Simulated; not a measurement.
# PbI2 (P6_3mc): the dielectric response by several routes

How strongly does PbI2 (P6_3mc) screen? Routes: perturbation theory, a sum over states and the RPA step of G0W0.

Method: linear response on LDA, plane waves, PAW.

## 1. Set-up

It takes space group P6_3mc (No. 186, hexagonal). The conventional cell has a = 4.557 Å, b = 4.557 Å, c = 13.958 Å, α = 90.00°, β = 90.00°, γ = 120.00°. Nearest to Pb lie 6 I at 3.22 Å. Nearest to I lie 3 Pb at 3.22 Å. Nearest to I lie 3 Pb at 3.22 Å. Farther neighbours and most contacts between anions are not listed.

The cell and positions come from the Crystallography Open Database and are kept as given unless a step says otherwise. This is not the form that PbI2 usually takes at ambient conditions. Spin-orbit coupling is left out unless a step names it. The default PAW set here is soft_2. Its files were made with PBE.

## 2. Response to a homogeneous field

The response to a uniform field gives ε∞, a yardstick for the screening that GW builds on its mesh.

This step: dielectric response by perturbation theory, LDA, plane waves, PAW.

input.yaml

```yaml
crystal:
  lattice:
    - [4.557, 0.0, 0.0]
    - [-2.2785, 3.946477765, 0.0]
    - [0.0, 0.0, 13.958]
  atoms:
    - { symbol: Pb, position: [0.3333333333, 0.6666666667, 0.0] }
    - { symbol: Pb, position: [0.6666666667, 0.3333333333, 0.5] }
    - { symbol: I, position: [0.3333333333, 0.6666666667, 0.367] }
    - { symbol: I, position: [0.6666666667, 0.3333333333, 0.867] }
    - { symbol: I, position: [0.0, 0.0, 0.633] }
    - { symbol: I, position: [0.0, 0.0, 0.133] }
kpoints:
  mp_grid: { grid: [6, 6, 2] }
hamiltonian:
  xc: lda
scf:
  occupations: { method: fixed }
dielectric: {}
```

Launch:

```console
dft run input.yaml --threads 3 --pin off --max-ram 64512MiB --backend cuda --events-out ev --progress --plain --runs-dir out --devices 1 --max-vram 24GiB  # rebuilt from the run's record
```

Numbers of over 12 decimals in the logs are rounded to 6 here.

What it wrote:

```text
GPUs: using 1 of 1 available (devices: 1).
Engine: dft, x86_64-unknown-linux-gnu
Pseudopotentials: kind: paw
Pseudopotential: Pb, paw, valence charge 14, recommended cutoff 420 eV (normal), Pb.paw
Pseudopotential: I, paw, valence charge 17, recommended cutoff 420 eV (normal), I.paw
Functional definition: SPW92
  exchange = slater_x
  correlation = pw_c
device memory: the entry about to start is reckoned to put 4.0 GiB on a device that reports 61.9 GiB free (of which the cap on the GPU budget leaves the run 24.0 GiB)
GPU FFT provider: cuFFT
GPU libraries: cuBLAS 13.8.2, cuFFT 12.4.0, cuSOLVER 12.3.4
Crystal: 6 atoms, lattice volume = 251.022 Å³
Basis set: ecut = 420 eV, 4937 PW (Γ), exchange–correlation on 64×64×192 points (8 copies of the dense FFT grid, shifted against one another)
Bands: 58, of which v1, the nominal top of the filled ones, is band 48 counted from 1 (47 counted from 0)
Symmetry: 12 space group operations
k-points: 26 of 72 (irreducible under 2 space group operations, time reversal used)
Non-local potential: Pb, projectors of the file, l = 0: 2, l = 1: 2, l = 2: 2, l = 3: 2
Non-local potential: I, projectors of the file, l = 0: 2, l = 1: 2, l = 2: 2, l = 3: 2
PAW form: soft (Blöchl's): semilocal exchange-correlation on the pseudo side does not see the compensation charge
PAW frozen core: Pb, regenerated for the run's functional, and the local potential with it (the file was generated under x = pbe(κ = 0.804, μ = 0.219515), c = pbe(β = 0.066725))
PAW frozen core: I, regenerated for the run's functional, and the local potential with it (the file was generated under x = pbe(κ = 0.804, μ = 0.219515), c = pbe(β = 0.066725))
PAW one-centre angular grid: Pb, 590 points (default); XC on 64 Gauss nodes
PAW one-centre angular grid: I, 590 points (default); XC on 64 Gauss nodes
Initial density: superposition of atomic densities (neutral atoms: chi_scale 0, normalization atom), corrected by the library's trained network
Initial wavefunctions: pseudopotential atomic-orbital guess
GPU buffer pool allocated for 98304 grid points (all kernels)
GPU transforms: local potential and band sums: pruned to the plane-wave sphere, on 32×32×96
Functional: x = slater, c = lda
SCF iter   1: F=—  HF=-52631.615746 eV  |F-HF|=—  |Δ(HF+E_count)|=         —  Δρ=4.12e-3  dr2=3.38e-2  ethr=1.77e-3  ⟨swp⟩=5.0  Hψ=5369  notcnv=0  defer=197
preconditioner: auto → Resta (q_TF=auto, 2.324 Å⁻¹)  ε∞=2.7  [insulator: Δε(μ)=1.998 eV  Ē_g=13.301 eV  n_scr=52 (ndim 8)  ℏωp=17.5 eV  f_vac=0.120  ε∞_Penn≈2.7]
SCF iter   2: F=—  HF=-52631.607232 eV  |F-HF|=—  |Δ(HF+E_count)|=   8.51e-3  Δρ=2.12e-3  dr2=5.99e-3  ethr=3.52e-5  ⟨swp⟩=3.6  Hψ=2425  notcnv=0  defer=207
SCF iter   3: F=—  HF=-52631.606776 eV  |F-HF|=—  |Δ(HF+E_count)|=   4.56e-4  Δρ=3.91e-4  dr2=3.39e-4  ethr=6.24e-6  ⟨swp⟩=2.8  Hψ=2154  notcnv=0  defer=207
SCF iter   4: F=—  HF=-52631.607040 eV  |F-HF|=—  |Δ(HF+E_count)|=   2.64e-4  Δρ=9.46e-5  dr2=3.35e-5  ethr=3.53e-7  ⟨swp⟩=2.0  Hψ=2548  notcnv=0  defer=207
SCF iter   5: F=—  HF=-52631.606418 eV  |F-HF|=—  |Δ(HF+E_count)|=   6.22e-4  Δρ=2.49e-5  dr2=2.84e-6  ethr=3.49e-8  ⟨swp⟩=2.0  Hψ=1836  notcnv=0  defer=207
SCF iter   6: F=—  HF=-52631.606972 eV  |F-HF|=—  |Δ(HF+E_count)|=   5.55e-4  Δρ=8.77e-6  dr2=3.55e-7  ethr=2.96e-9  ⟨swp⟩=2.7  Hψ=2371  notcnv=0  defer=193
SCF iter   7: F=—  HF=-52631.606972 eV  |F-HF|=—  |Δ(HF+E_count)|=   1.30e-7  Δρ=2.64e-6  dr2=3.10e-8  ethr=3.70e-10  ⟨swp⟩=2.3  Hψ=2132  notcnv=0  defer=192
SCF iter   8: F=—  HF=-52631.606972 eV  |F-HF|=—  |Δ(HF+E_count)|=   9.28e-9  Δρ=7.69e-7  dr2=1.83e-9  ethr=3.23e-11  ⟨swp⟩=2.0  Hψ=2392  notcnv=0  defer=193
SCF iter   9: F=—  HF=-52631.606972 eV  |F-HF|=—  |Δ(HF+E_count)|=   1.21e-9  Δρ=1.92e-7  dr2=1.40e-10  ethr=1.91e-12  ⟨swp⟩=2.0  Hψ=2548  notcnv=0  defer=193
SCF iter  10: F=-52631.606972 eV  HF=-52631.606972 eV  |F-HF|=7.28e-12  |Δ(HF+E_count)|=  9.46e-11  Δρ=5.36e-8  dr2=1.43e-11  ethr=1.00e-12  ⟨swp⟩=14.5  Hψ=7131  notcnv=0
SCF 1 converged in 10 iterations: F = -52631.606972 eV  dr2 = 1.43e-11
  greatest PAW one-centre occupation: 1.000 electrons in one spin orbital (limit 2), on the I atom at site 3 (counted from 0), in its partial waves of l = 2
the response reads at least the filled bands of the reference SCF and the lowest empty band at each k-point, and that SCF's band table does not vouch for those bands. The notice of the band table in this run's record says why
device memory: the entry about to start is reckoned to put 0.1 GiB (of the 0.2 GiB reckoned in all, the device holds 0.2 GiB already) on a device that reports 62.2 GiB free (of which the cap on the GPU budget leaves the run 23.9 GiB)
device memory: the entry about to start is reckoned to put 2.7 GiB (of the 2.9 GiB reckoned in all, the device holds 0.2 GiB already) on a device that reports 62.2 GiB free (of which the cap on the GPU budget leaves the run 23.9 GiB)
DFPT response loops at Γ: preconditioner auto → Resta (q_TF=auto, 2.324 Å⁻¹)  ε∞=5.4 (no band partly filled); β = 1.00, the filter's whole step (`scf.mixing.beta` (0.50) is not read by the response loops at its default; to damp them type it under 1.00, their step now; it binds the ground state too); Broyden in place of MSR1
── the response to a field inside a basis, on 6×6×2 k-points: an SCF that follows is theirs, and a resumed run solves both again ──
device memory: the entry about to start is reckoned to put 0.5 GiB on a device that reports 57.1 GiB free (of which the cap on the GPU budget leaves the run 23.9 GiB)
GPU FFT provider: cuFFT
GPU libraries: cuBLAS 13.8.2, cuFFT 12.4.0, cuSOLVER 12.3.4
Bands: 49, of which v1, the nominal top of the filled ones, is band 48 counted from 1 (47 counted from 0)
k-points: 12 of 72 (irreducible under 4 space group operations, time reversal used)
Initial density: handed on by an earlier stage of this run
Initial wavefunctions: pseudopotential atomic-orbital guess (no wavefunctions were taken with the density)
GPU buffer pool allocated for 98304 grid points (all kernels)
GPU transforms: band sums: pruned to the plane-wave sphere, on 32×32×96
Eigensolver: Dense (12 Hₖ)
SCF iter   1: F=—  HF=-52631.387589 eV  |F-HF|=—  |Δ(HF+E_count)|=         —  Δρ=2.18e-4  dr2=4.93e-5  ethr=1.00e-1
preconditioner: auto → Resta (q_TF=auto, 2.324 Å⁻¹)  ε∞=3.3  [insulator: Δε(μ)=2.397 eV  Ē_g=11.487 eV  n_scr=52 (ndim 8)  ℏωp=17.5 eV  f_vac=0.109  ε∞_Penn≈3.3]
SCF iter   2: F=—  HF=-52631.387597 eV  |F-HF|=—  |Δ(HF+E_count)|=   7.66e-6  Δρ=1.20e-4  dr2=1.88e-5  ethr=5.13e-8
SCF iter   3: F=—  HF=-52631.387604 eV  |F-HF|=—  |Δ(HF+E_count)|=   7.58e-6  Δρ=1.71e-5  dr2=8.67e-7  ethr=1.96e-8
SCF iter   4: F=—  HF=-52631.387605 eV  |F-HF|=—  |Δ(HF+E_count)|=   2.75e-7  Δρ=4.58e-6  dr2=1.01e-7  ethr=9.03e-10
SCF iter   5: F=-52631.387605 eV  HF=-52631.387605 eV  |F-HF|=1.35e-9  |Δ(HF+E_count)|=   4.66e-8  Δρ=1.37e-6  dr2=1.21e-8  ethr=1.05e-10
SCF 1 converged in 5 iterations: F = -52631.387605 eV  dr2 = 1.21e-8
  greatest PAW one-centre occupation: 1.000 electrons in one spin orbital (limit 2), on the I atom at site 2 (counted from 0), in its partial waves of l = 2
device memory: the entry about to start is reckoned to put 0.1 GiB (of the 0.2 GiB reckoned in all, the device holds 0.1 GiB already) on a device that reports 60.9 GiB free (of which the cap on the GPU budget leaves the run 23.8 GiB)
device memory: the entry about to start is reckoned to put 3.0 GiB (of the 3.1 GiB reckoned in all, the device holds 0.1 GiB already) on a device that reports 61.3 GiB free (of which the cap on the GPU budget leaves the run 23.6 GiB)
DFPT response loops at Γ: preconditioner auto → Resta (q_TF=auto, 2.324 Å⁻¹)  ε∞=5.0 (no band partly filled); β = 1.00, the filter's whole step (`scf.mixing.beta` (0.50) is not read by the response loops at its default; to damp them type it under 1.00, their step now; it binds the ground state too); Broyden in place of MSR1
SCF converged after 10 iterations
Free energy (F): -52631.606972 eV
Harris-Foulkes:  -52631.606972 eV  (|F-HF|=7.28e-12)
Internal energy: -52631.606972 eV  (E = F + TS)
E sigma→0 (E₀):  -52631.606972 eV
Fermi energy:    4.856328 eV
--- Per-component energies (eV) ---
  E_band       = -1769.568453
  E_kinetic    = 1332.463023
  E_local      = -11014.984667  (includes V_loc(G=0)·N_el)
  E_nonlocal   = 363.954542
  E_hartree    = 5335.237923
  E_xc         = -947.654624
  E_vxc        = -781.472697  (∫ρ·V_xc dr)
  E_paw        = -38837.951674  (= ΣΔE_a)
  E_vpaw       = -2340.004585  (= ΣTr[D̂ρ^β])
  E_aug_tail   = 0.000309  (compensation charges beyond the density's cutoff)
  E_ewald      = -8865.641237
  E_core_change = 2.969433  (= ΣΔE_core)
  E_smearing   = -0.000000  (= −TS)
  E_closure    = 0.000000  (closes the sum)
  Σ components = -52631.606972   (vs F -52631.606972, Δ=0.00e0)
--- Band table (eV; the first three rows and the last of 26) ---
  k-point 0: bands = [... 44 lower, 4.1120, 4.1157, 4.1157, 4.8563, 6.8877, 7.1381, 7.9426, 7.9426, ... 6 higher]
  k-point 1: bands = [... 44 lower, 4.0475, 4.0475, 4.5634, 4.5634, 7.0137, 7.0137, 7.9915, 7.9915, ... 6 higher]
  k-point 2: bands = [... 44 lower, 4.1730, 4.2325, 4.5185, 4.6826, 7.3646, 7.6644, 8.0634, 8.1708, ... 6 higher]
  k-point 25: bands = [... 44 lower, 3.9069, 3.9069, 4.4709, 4.4709, 8.0714, 8.0714, 8.5743, 8.5743, ... 6 higher]
--- Dielectric response (ions clamped): 3 representative field directions + reference, inside a basis on a mesh of 72 k-points (Σ response iterations 18) ---
  ε∞ (high-frequency dielectric tensor):
        6.907313     0.000000     0.000000
        0.000000     6.907313     0.000000
        0.000000     0.000000     5.188261
  Born effective charges Z* (e; rows j = field, columns β = displacement):
    site 0:
         4.05137   -0.00000    0.00000
         0.00000    4.05137    0.00000
         0.00000    0.00000    1.82362
    site 1:
         4.05137   -0.00000    0.00000
         0.00000    4.05137    0.00000
         0.00000    0.00000    1.82362
    site 2:
        -2.01214    0.00000   -0.00000
        -0.00000   -2.01214   -0.00000
        -0.00000   -0.00000   -0.89684
    site 3:
        -2.01214    0.00000    0.00000
        -0.00000   -2.01214   -0.00000
        -0.00000   -0.00000   -0.89684
    site 4:
        -2.03923    0.00000   -0.00000
        -0.00000   -2.03923   -0.00000
        -0.00000   -0.00000   -0.92678
    site 5:
        -2.03923   -0.00000   -0.00000
        -0.00000   -2.03923   -0.00000
        -0.00000   -0.00000   -0.92678
  Z* charge neutrality: 3.005e-2 e pre-enforcement
  solved inside a basis spanned on kpoints, on 6×6×2 k-points, its susceptibility summed on 12×12×4: ε∞ is read to err by 2.6e-2, Z* by 3.5e-2 e (field_mesh: kpoints solves on kpoints); Z* is corrected for what the basis lacks
```

Wall time 43 s (1 × NVIDIA H100 80GB HBM3 (shared by 3 runs) with 3 threads of AMD EPYC 7R13 (Zen 3), shared host); peak memory 2.7 GiB; 85 s of CPU time.

Reading the cycles: dr2 is the Hartree energy of the density residual (eV), the measure of convergence; HF is the Harris–Foulkes estimate of the energy, which meets the free energy F at convergence.

This step gave:

```yaml
stated_error_of_eps_infinity: 0.026
```

One over ε∞ averages 0.16, under the quarter of exact exchange in PBE0, which by this rule of thumb may open the gap too far.

High-frequency dielectric tensor:

```
6.91 0.00 0.00
0.00 6.91 0.00
0.00 0.00 5.19
```

Born effective charge (e), principal values of the symmetric part by kind of site:

| atom | atoms with these values | low | middle | high | mean |
| --- | --- | --- | --- | --- | --- |
| Pb1 | 2 | 1.82 | 4.05 | 4.05 | 3.31 |
| I3 | 2 | -2.01 | -2.01 | -0.90 | -1.64 |
| I5 | 2 | -2.04 | -2.04 | -0.93 | -1.67 |

In full for I5:

```
-2.04  0.00  0.00
 0.00 -2.04  0.00
 0.00  0.00 -0.93
```

## 3. Independent-particle spectrum

The independent-particle spectrum shows where the oscillator strength lies, before excitons and local fields.

This step: independent-particle optics on LDA, plane waves, PAW.

input.yaml, as its differences from that of step 2:

```diff
@@ -18,2 +18,4 @@
   occupations: { method: fixed }
-dielectric: {}
+  n_extra_bands: 172
+output:
+  optics: { e_range: [0, 25], de: 0.1, sigma: 0.2 }
```

What it wrote:

```text
[...]
GPUs: using 1 of 1 available (devices: 1).
[...]
GPU FFT provider: cuFFT
GPU libraries: cuBLAS 13.8.2, cuFFT 12.4.0, cuSOLVER 12.3.4
Crystal: 6 atoms, lattice volume = 251.022 Å³
Basis set: ecut = 420 eV, 4937 PW (Γ)
Bands: 220, of which v1, the nominal top of the filled ones, is band 48 counted from 1 (47 counted from 0)
Symmetry: 12 space group operations
[...]
k-points: 14 of 72
[...]
GPU buffer pool allocated for 98304 grid points (all kernels)
[...]
SCF iter   1: F=—  HF=-52631.617468 eV  |F-HF|=—  |Δ(HF+E_count)|=         —  Δρ=3.94e-3  dr2=2.55e-2  ethr=1.77e-3  ⟨swp⟩=4.8  Hψ=10393  notcnv=0  defer=2374
[...]
SCF iter  10: F=-52631.606971 eV  HF=-52631.606971 eV  |F-HF|=7.28e-12  |Δ(HF+E_count)|=  3.64e-11  Δρ=5.44e-8  dr2=9.36e-12  ethr=1.00e-12  ⟨swp⟩=18.4  Hψ=35358  notcnv=0
SCF 1 converged in 10 iterations: F = -52631.606971 eV  dr2 = 9.36e-12
[...]
Optics k sum: 0 of 14 k-points
Optics k sum: 1 of 14 k-points
[...]
Optics k sum: 14 of 14 k-points
[...]
SCF converged after 10 iterations
Free energy (F): -52631.606971 eV
[...]
Internal energy: -52631.606971 eV  (E = F + TS)
E sigma→0 (E₀):  -52631.606971 eV
Fermi energy:    4.856329 eV
[...]
--- Band table (eV; the first three rows and the last of 14) ---
  k-point 0: bands = [... 44 lower, 4.1120, 4.1157, 4.1157, 4.8563, 6.8877, 7.1381, 7.9426, 7.9426, ... 168 higher]
  k-point 1: bands = [... 44 lower, 4.0475, 4.0475, 4.5634, 4.5634, 7.0137, 7.0137, 7.9915, 7.9915, ... 168 higher]
  k-point 2: bands = [... 44 lower, 4.1730, 4.2325, 4.5185, 4.6826, 7.3646, 7.6644, 8.0634, 8.1708, ... 168 higher]
  k-point 13: bands = [... 44 lower, 3.6816, 3.6816, 4.4486, 4.4486, 8.4663, 8.4663, 8.5255, 8.5255, ... 168 higher]
```

It took 59 s on 1 × NVIDIA H100 80GB HBM3 (shared by 3 runs) with 3 threads; peak memory 2.7 GiB.

Numbers from this step:

| Item | Value |
| --- | --- |
| ε∞ without local fields (xx, yy, zz) | 7.707, 7.707, 7.358 |
| electrons in the f-sum (xx, yy, zz) | 95.31, 95.31, 95.28 |
| bands in the explicit sum (the static value is completed to all bands) | 220 |

The sum gives ε∞ = 7.71 and 7.36 without local fields.

(Part 1 of 2 ends here.)

[Paths, hosts, dates, memory and timing lines, banners, echoed tables and standing remarks are left out of the program output.]

[Logs are printed without paths, hosts, clocks, repeated set-up lines and the standing remarks that a program may print on its own settings, such as how far it seeks lower states.]

[Runs of the session that timed out or met a known fault of the program may be left out.]

[Cells called generated may have been cut or substituted from an entry of the Crystallography Open Database or the Materials Project.]

[Hosts, paths, dates, database ids (printed as entryN), source tags and the programs' standing remarks are cut or masked in the printed files.]
